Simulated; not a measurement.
# Phonons of IrO2 (P4_2/mnm) against volume, part 2 of 3

Wanted: Grüneisen parameters and pressure coefficients of the modes of IrO2 (P4_2/mnm).

DFT PBEsol, scalar-relativistic, plane waves, PAW; PAW set soft_1.

So far. Step 3 (Tight relaxation): The largest force component left is 0.16 meV/Å and the pressure is -0.003 GPa, within the tolerances set. The cell now holds 10.51 Å³/atom.

**4. Zone-centre response at rest**

Phonons follow from the second derivative of the energy, found here by linear response.

The modes at rest are the reference of the series.

Contents of input.yaml:

```yaml
crystal:
  lattice:
    - [4.4713233444, 0.0, 0.0]
    - [0.0, 4.4713233444, 0.0]
    - [0.0, 0.0, 3.1537398046]
  atoms:
    - { symbol: O, position: [0.3087991355, 0.3087991355, 0.0] }
    - { symbol: O, position: [0.1912008645, 0.8087991355, 0.5] }
    - { symbol: O, position: [0.6912008645, 0.6912008645, 0.0] }
    - { symbol: O, position: [0.8087991355, 0.1912008645, 0.5] }
    - { symbol: Ir, position: [0.0, 0.0, 0.0] }
    - { symbol: Ir, position: [0.5, 0.5, 0.5] }
kpoints:
  mp_grid: { grid: [8, 8, 12] }
hamiltonian:
  xc: pbesol
  pseudopotentials: { kind: paw, paw: { folder: soft_1 }, xc_functional: pbe }
scf:
  occupations: { method: methfessel_paxton, width: 0.2 }
output:
  eigenvalues: true
phonons:
  method: dfpt
```

Run with:

```console
$ dft run input.yaml --threads 4 --pin off --max-ram 16384MiB --backend cpu --events-out ev --progress --plain --runs-dir out
```

Numbers of over 12 decimals in the logs are rounded to 6 here.

What it wrote:

```text
zone centre: on kpoints.mp_grid the ground state, and the responses unless they are solved on pairs of k-points, stand on 238 of the mesh's 768 k-points, reduced under 2 symmetry operations, with k and −k counted as one. Each operation leaves every solved displacement unchanged or reverses it
[...]
Crystal: 6 atoms, lattice volume = 63.052 Å³
Basis set: ecut = 420 eV, 1243 PW (Γ), exchange–correlation on 60×60×48 points (8 copies of the dense FFT grid, shifted against one another)
Bands: 35, of which v1, the nominal top of the filled ones, is band 29 counted from 1 (28 counted from 0)
Symmetry: 16 space group operations
k-points: 238 of 768 (irreducible under 2 space group operations, time reversal used)
[...]
SCF iter   1: F=—  HF=-25839.627908 eV  |F-HF|=—  |Δ(HF+E_count)|=         —  Δρ=9.31e-2  dr2=2.06e0  ethr=3.10e-3  ⟨swp⟩=5.1  Hψ=31058  notcnv=0
[...]
SCF iter  11: F=-25839.340022 eV  HF=-25839.340022 eV  |F-HF|=1.46e-11  |Δ(HF+E_count)|=  3.64e-12  S|Δr|=    0.00e0  Δρ=4.59e-8  dr2=8.76e-13  ethr=1.00e-12  ⟨swp⟩=10.2  Hψ=39370  notcnv=0
SCF 1 converged in 11 iterations: F = -25839.340022 eV  dr2 = 8.76e-13
[...]
DFPT response loops at Γ: preconditioner auto → Kerker (q_TF=auto, 2.691 Å⁻¹) (partly filled bands, converged f_vac=0.024); β = 1.00, the filter's whole step (`scf.mixing.beta` (0.50) is not read by the response loops under this deck's `scf.mixing.preconditioner`; to damp them name `kerker` or `kerker_dos`, under which they read `scf.mixing.beta`, and type it under 1.00, their step now; both keys bind the ground state too); Broyden in place of MSR1
SCF converged after 11 iterations
[...]
Free energy (F): -25839.340022 eV
[...]
Internal energy: -25839.343999 eV  (E = F + TS)
E sigma→0 (E₀):  -25839.341016 eV
Entropy (-TS):   0.003977 eV (0.663 meV/atom)
Fermi energy:    14.668935 eV
[...]
--- Band table (eV; the first three rows and the last of 238) ---
  k-point 0: bands = [... 25 lower, 12.1772, 12.2659, 12.2727, 12.4293, 15.5042, 15.9612, 18.8366, 18.9341, ... 2 higher]
  k-point 1: bands = [... 25 lower, 12.3320, 12.5143, 12.6747, 12.6747, 15.6735, 15.8871, 18.7252, 18.7252, ... 2 higher]
  k-point 2: bands = [... 25 lower, 12.6309, 12.7484, 13.3382, 13.3382, 15.6718, 16.1088, 18.2558, 18.2558, ... 2 higher]
  k-point 237: bands = [... 25 lower, 12.7970, 13.3925, 13.3925, 14.1715, 14.1715, 16.9429, 16.9429, 17.9684, ... 2 higher]
--- Phonons (Γ-DFPT): 4 representative perturbations + reference, on 238 of 768 k-points (Σ response iterations 14) ---
  k mesh reduced under 2 symmetry operations, with k and −k counted as one. Each operation leaves every solved displacement unchanged or reverses it
  ASR residual: 3.850e-5 → 0.000e0 eV/Å²; symmetrization residual: 3.259e-6 eV/Å²
  ASR residual per site (eV/Å²): 3.85e-5 3.85e-5 3.85e-5 3.85e-5 2.08e-5 2.08e-5
  Γ frequencies (cm⁻¹): 0.00 0.00 0.00 179.01 183.23 235.80 235.80 371.87 373.43 373.43 570.60 570.60 696.76 712.79 736.09 747.68 749.83 749.83
  non-analytic LO–TO correction: not included (Born effective charges unavailable; polar crystals: no LO–TO splitting at Γ)
```

Run time: 68 s. Hardware: 4 threads of Intel Xeon Platinum 8259CL at 2.50GHz (Skylake/Cascade Lake), shared host; peak memory 1.7 GiB.

This step gave:

```yaml
sum_rule_residual_before_enforcement: 3.85e-5 eV/Å²
point_group: 4/mmm
highest_optical_mode_at_the_zone_centre_no_lo_to_term: 749.8 cm⁻¹
lowest_optical_zone_centre_mode: 179.0 cm⁻¹
```

Patterns of degenerate modes are one choice out of their space. Modes at Γ, with each element's share of the kinetic energy:

```csv
mode,frequency (cm⁻¹),symmetry,O %,Ir %
1,0.0,acoustic,14,86
2,0.0,acoustic,14,86
3,0.0,acoustic,14,86
4,179.0,B1g,100,0
5,183.2,B1u,3,97
6,235.8,Eu,3,97
7,235.8,Eu,3,97
8,371.9,A2g,100,0
9,373.4,Eu,90,10
10,373.4,Eu,90,10
11,570.6,Eg,100,0
12,570.6,Eg,100,0
13,696.8,A2u,86,14
14,712.8,B1u,97,3
15,736.1,B2g,100,0
16,747.7,A1g,100,0
17,749.8,Eu,93,7
18,749.8,Eu,93,7
```

Displacements in mode 4 (179.0 cm⁻¹), the largest set to 1:
```
O1  -1.00  1.00  0.00
O2   1.00  1.00  0.00
O3   1.00 -1.00  0.00
O4  -1.00 -1.00  0.00
Ir5  0.00  0.00  0.00
Ir6  0.00  0.00  0.00
```

Displacements in mode 13 (696.8 cm⁻¹), the largest set to 1:
```
O1   0.00  0.00  1.00
O2   0.00  0.00  1.00
O3   0.00  0.00  1.00
O4   0.00  0.00  1.00
Ir5  0.00  0.00 -0.17
Ir6  0.00  0.00 -0.17
```

Before it was imposed, the acoustic sum rule was missed by 3.8e-5 eV/Å². Small misses are needed for a sound result but don't prove that mesh and cutoff are converged. The lowest optical mode is real, 179 cm⁻¹.

**5. A member of the series: 1.06 times the volume at rest**

The cell is set to 1.06 times the volume at rest, and shape and atoms relax at that volume.

input.yaml, the sections that differ from step 4:

```yaml
crystal:
  lattice:
    - [4.5735406004, 0.0, 0.0]
    - [0.0, 4.5735406004, 0.0]
    - [0.0, 0.0, 3.1952055464]
  atoms:
    - { symbol: O, position: [0.3084688868, 0.3084688868, 0.0] }
    - { symbol: O, position: [0.1915311132, 0.8084688868, 0.5] }
    - { symbol: O, position: [0.6915311132, 0.6915311132, 0.0] }
    - { symbol: O, position: [0.8084688868, 0.1915311132, 0.5] }
    - { symbol: Ir, position: [0.0, 0.0, 0.0] }
    - { symbol: Ir, position: [0.5, 0.5, 0.5] }
output:
  forces: true
  stress: true
  eigenvalues: true
relax:
  adjacent_minimum: "off"
  f_tol: 0.001
  max_steps: 60
  cell: { stress_tol: 0.01, fix: [volume] }
# kpoints, hamiltonian, scf: as in step 4
# phonons: removed
```

What it wrote:

```text
[...]
Crystal: 6 atoms, lattice volume = 66.835 Å³
Basis set: ecut = 420 eV, 1307 PW (Γ), exchange–correlation on 64×64×48 points (8 copies of the dense FFT grid, shifted against one another)
Bands: 35, of which v1, the nominal top of the filled ones, is band 29 counted from 1 (28 counted from 0)
Symmetry: 16 space group operations
[...]
k-points: 105 of 768
[...]
cell:  # Å, volume = 66.8350 Å³
    - [4.580442, 0, 0]
    - [0, 4.580442, 0]
    - [0, 0, 3.185584]
  atoms:
    - { symbol: O, position: [0.308396, 0.308396, 0] }
    - { symbol: O, position: [0.191604, 0.808396, 0.5] }
    - { symbol: O, position: [0.691604, 0.691604, 0] }
    - { symbol: O, position: [0.808396, 0.191604, 0.5] }
    - { symbol: Ir, position: [0, 0, 0] }
    - { symbol: Ir, position: [0.5, 0.5, 0.5] }
[key lines of the parts left out:]
SCF converged after 5 iterations
Free energy (F): -25839.155341 eV
Fermi energy:    13.358290 eV
P = ⅓ Tr σ = -14.7967 GPa (-147.967 kbar)
```

Wall time 24 s (4 threads); peak memory 0.57 GiB; 91 s of CPU time.

Relaxation path:

| step | energy less that of the first step (eV) | largest force component (eV/Å) | pressure (GPa) | volume (Å³) |
| --- | --- | --- | --- | --- |
| 1 | 0.0000 | 0.0261 | -15.05 | 66.84 |
| 2 | -0.0008 | 0.0240 | -14.78 | 66.83 |
| 3 | -0.0010 | 0.0093 | -14.82 | 66.83 |
| 4 | -0.0010 | 0.0009 | -14.81 | 66.83 |
| 5 | -0.0010 | 0.0000 | -14.81 | 66.83 |
| 6* | -0.0011 | 0.0000 | -14.81 | 66.83 |
| 7 | -0.0011 | 0.0000 | -14.80 | 66.83 |
| 8* | -0.0011 | 0.0000 | -14.80 | 66.83 |

Relaxation steps marked * repeat the geometry before them on a plane-wave basis chosen anew for their cell, so energy and pressure can jump there.

Forces are held to the 16 operations that the run works with; a distortion that breaks them can't arise in this run.

| conventional cell, symmetrised | before | after | change |
| --- | --- | --- | --- |
| a (Å) | 4.574 | 4.580 | +0.2 % |
| b (Å) | 4.574 | 4.580 | +0.2 % |
| c (Å) | 3.195 | 3.186 | -0.3 % |
| volume (Å³/atom) | 11.14 | 11.14 | -0.0 % |

Final coordinates:

```xyz
6
Lattice="4.5804 0.0000 0.0000 0.0000 4.5804 0.0000 0.0000 0.0000 3.1856" Properties=species:S:1:pos:R:3 pbc="T T T"
O     1.4126    1.4126    0.0000
O     0.8776    3.7028    1.5928
O     3.1679    3.1679    0.0000
O     3.7028    0.8776    1.5928
Ir    0.0000    0.0000    0.0000
Ir    2.2902    2.2902    1.5928
```

This step gave:

```
pressure        : -14.80 GPa
volume per atom : 11.14 Å³
```

The largest force component left is 0.020 meV/Å, at a pressure of -14.80 GPa.

**6. Zone-centre modes of the member: 1.06 times the volume at rest**

The zone-centre modes follow for 1.06 times the volume at rest.

input.yaml, the sections that differ from step 5:

```yaml
crystal:
  lattice:
    - [4.5804423348, 0.0, 0.0]
    - [0.0, 4.5804423348, 0.0]
    - [0.0, 0.0, 3.1855838355]
  atoms:
    - { symbol: O, position: [0.3083963538, 0.3083963538, 0.0] }
    - { symbol: O, position: [0.1916036462, 0.8083963538, 0.5] }
    - { symbol: O, position: [0.6916036462, 0.6916036462, 0.0] }
    - { symbol: O, position: [0.8083963538, 0.1916036462, 0.5] }
    - { symbol: Ir, position: [0.0, 0.0, 0.0] }
    - { symbol: Ir, position: [0.5, 0.5, 0.5] }
output:
  eigenvalues: true
phonons:
  method: dfpt
# kpoints, hamiltonian, scf: as in step 5
# relax: removed
```

What it wrote:

```text
[...]
Crystal: 6 atoms, lattice volume = 66.835 Å³
Basis set: ecut = 420 eV, 1307 PW (Γ), exchange–correlation on 64×64×48 points (8 copies of the dense FFT grid, shifted against one another)
Bands: 35, of which v1, the nominal top of the filled ones, is band 29 counted from 1 (28 counted from 0)
Symmetry: 16 space group operations
k-points: 238 of 768 (irreducible under 2 space group operations, time reversal used)
[...]
SCF iter   1: F=—  HF=-25839.512008 eV  |F-HF|=—  |Δ(HF+E_count)|=         —  Δρ=9.42e-2  dr2=2.48e0  ethr=3.10e-3  ⟨swp⟩=5.1  Hψ=30773  notcnv=0
[...]
SCF iter  11: F=-25839.155341 eV  HF=-25839.155341 eV  |F-HF|=3.64e-12  |Δ(HF+E_count)|=  2.18e-11  S|Δr|=    0.00e0  Δρ=4.63e-8  dr2=9.85e-13  ethr=1.00e-12  ⟨swp⟩=9.2  Hψ=38464  notcnv=0
SCF 1 converged in 11 iterations: F = -25839.155341 eV  dr2 = 9.85e-13
[...]
SCF converged after 11 iterations
[...]
Free energy (F): -25839.155341 eV
[...]
Internal energy: -25839.159002 eV  (E = F + TS)
E sigma→0 (E₀):  -25839.156256 eV
Entropy (-TS):   0.003662 eV (0.610 meV/atom)
Fermi energy:    13.358290 eV
[...]
--- Band table (eV; the first three rows and the last of 238) ---
  k-point 0: bands = [... 25 lower, 11.0573, 11.0573, 11.2156, 11.2602, 13.9015, 14.5220, 17.1452, 17.3025, ... 2 higher]
  k-point 1: bands = [... 25 lower, 11.1695, 11.2986, 11.5283, 11.5283, 14.0722, 14.4529, 17.1117, 17.1117, ... 2 higher]
  k-point 2: bands = [... 25 lower, 11.4154, 11.5593, 12.1450, 12.1450, 14.2528, 14.5034, 16.6783, 16.6783, ... 2 higher]
  k-point 237: bands = [... 25 lower, 11.6818, 12.1686, 12.1686, 12.9099, 12.9099, 15.4848, 15.4848, 16.3059, ... 2 higher]
[...]
ASR residual: 2.529e-5 → 0.000e0 eV/Å²; symmetrization residual: 3.010e-6 eV/Å²
  ASR residual per site (eV/Å²): 2.53e-5 2.53e-5 2.53e-5 2.53e-5 2.06e-5 2.06e-5
[...]
```

The job ended after 66 s (4 threads; peak memory 1.9 GiB; 4.1 min of CPU time).

Numbers from this step:

```yaml
sum_rule_residual_before_enforcement: 2.53e-5 eV/Å²
highest_optical_mode_at_the_zone_centre_no_lo_to_term: 666.7 cm⁻¹
lowest_optical_zone_centre_mode: 170.3 cm⁻¹
```

Patterns of degenerate modes are one choice out of their space. The modes at Γ (shares of kinetic energy by element, %):

```csv
mode,frequency (cm⁻¹),symmetry,O %,Ir %
1,0.0,acoustic,14,86
2,0.0,acoustic,14,86
3,0.0,acoustic,14,86
4,170.3,B1u,2,98
5,207.0,B1g,100,0
6,212.5,Eu,2,98
7,212.5,Eu,2,98
8,360.2,Eu,91,9
9,360.2,Eu,91,9
10,368.4,A2g,100,0
11,514.6,Eg,100,0
12,514.6,Eg,100,0
13,642.7,A2u,86,14
14,649.2,B2g,100,0
15,656.1,A1g,100,0
16,660.6,B1u,98,2
17,666.7,Eu,93,7
18,666.7,Eu,93,7
```

Displacements in mode 4 (170.3 cm⁻¹), the largest set to 1:
```
O1   0.00  0.00 -0.36
O2   0.00  0.00  0.36
O3   0.00  0.00 -0.36
O4   0.00  0.00  0.36
Ir5  0.00  0.00  1.00
Ir6  0.00  0.00 -1.00
```

Displacements in mode 13 (642.7 cm⁻¹), the largest set to 1:
```
O1   0.00  0.00  1.00
O2   0.00  0.00  1.00
O3   0.00  0.00  1.00
O4   0.00  0.00  1.00
Ir5  0.00  0.00 -0.17
Ir6  0.00  0.00 -0.17
```

The lowest optical mode is real, 170 cm⁻¹, and the highest lies at 666.7 cm⁻¹.

For the highest optical mode at the zone centre (no LO-TO term), step 4 gave 750 cm⁻¹; this run, with volume ratio 1.06, gives 667 cm⁻¹ (-11 %).

**7. Relaxation of a member: 0.9 times the volume at rest**

The cell is set to 0.9 times the volume at rest, and shape and atoms relax at that volume.

input.yaml, the sections that differ from step 6:

```yaml
crystal:
  lattice:
    - [4.2858455057, 0.0, 0.0]
    - [0.0, 4.2858455057, 0.0]
    - [0.0, 0.0, 3.0893527479]
  atoms:
    - { symbol: O, position: [0.3101704325, 0.3101704325, 0.0] }
    - { symbol: O, position: [0.1898295675, 0.8101704325, 0.5] }
    - { symbol: O, position: [0.6898295675, 0.6898295675, 0.0] }
    - { symbol: O, position: [0.8101704325, 0.1898295675, 0.5] }
    - { symbol: Ir, position: [0.0, 0.0, 0.0] }
    - { symbol: Ir, position: [0.5, 0.5, 0.5] }
output:
  forces: true
  stress: true
  eigenvalues: true
relax:
  adjacent_minimum: "off"
  f_tol: 0.001
  max_steps: 60
  cell: { stress_tol: 0.01, fix: [volume] }
# kpoints, hamiltonian, scf: as in step 6
# phonons: removed
```

What it wrote:

```text
[...]
Crystal: 6 atoms, lattice volume = 56.747 Å³
Basis set: ecut = 420 eV, 1091 PW (Γ), exchange–correlation on 60×60×48 points (8 copies of the dense FFT grid, shifted against one another)
Bands: 35, of which v1, the nominal top of the filled ones, is band 29 counted from 1 (28 counted from 0)
Symmetry: 16 space group operations
[...]
k-points: 105 of 768
[...]
cell:  # Å, volume = 56.7467 Å³
    - [4.277122, 0.0, 0.0]
    - [0.0, 4.277122, 0.0]
    - [0.0, 0.0, 3.101967]
  atoms:
    - { symbol: O, position: [0.310651, 0.310651, 0.0] }
    - { symbol: O, position: [0.189349, 0.810651, 0.5] }
    - { symbol: O, position: [0.689349, 0.689349, 0.0] }
    - { symbol: O, position: [0.810651, 0.189349, 0.5] }
    - { symbol: Ir, position: [0, 0, 0.0] }
    - { symbol: Ir, position: [0.5, 0.5, 0.5] }
[key lines of the parts left out:]
SCF converged after 6 iterations
Free energy (F): -25838.642584 eV
Fermi energy:    17.219476 eV
P = ⅓ Tr σ = 39.0530 GPa (390.530 kbar)
```

The job ended after 10 s (4 threads; peak memory 0.54 GiB).

The steps of the relaxation:

```csv
step,energy less that of the first step (eV),largest force component (eV/Å),pressure (GPa),volume (Å³)
1,0.0000,0.0109,39.58,56.75
2,-0.0020,0.0008,39.05,56.75
3,-0.0020,0.0001,39.05,56.75
4*,-0.0020,0.0001,39.05,56.75
```

Relaxation steps marked * repeat the geometry before them on a plane-wave basis chosen anew for their cell, so energy and pressure can jump there.

Forces are held to the 16 operations that the run works with; a distortion that breaks them can't arise in this run.

```csv
"conventional cell, symmetrised",before,after,change
a (Å),4.286,4.277,-0.2 %
b (Å),4.286,4.277,-0.2 %
c (Å),3.089,3.102,+0.4 %
volume (Å³/atom),9.46,9.46,+0.0 %
```

Final coordinates:

```xyz
6
Lattice="4.2771 0.0000 0.0000 0.0000 4.2771 0.0000 0.0000 0.0000 3.1020" Properties=species:S:1:pos:R:3 pbc="T T T"
O     1.3287    1.3287    0.0000
O     0.8099    3.4673    1.5510
O     2.9484    2.9484    0.0000
O     3.4673    0.8099    1.5510
Ir    0.0000    0.0000    0.0000
Ir    2.1386    2.1386    1.5510
```

Numbers from this step:

```yaml
pressure: 39.05 GPa
volume_per_atom: 9.458 Å³
```

The largest force component left is 0.076 meV/Å, at a pressure of 39.05 GPa.

(Part 2 of 3 ends here.)

[Logs are printed without paths, hosts, clocks, repeated set-up lines and the standing remarks that a program may print on its own settings, such as how far it seeks lower states.]

[Hosts, paths, dates, database ids (printed as entryN), source tags and the programs' standing remarks are cut or masked in the printed files.]
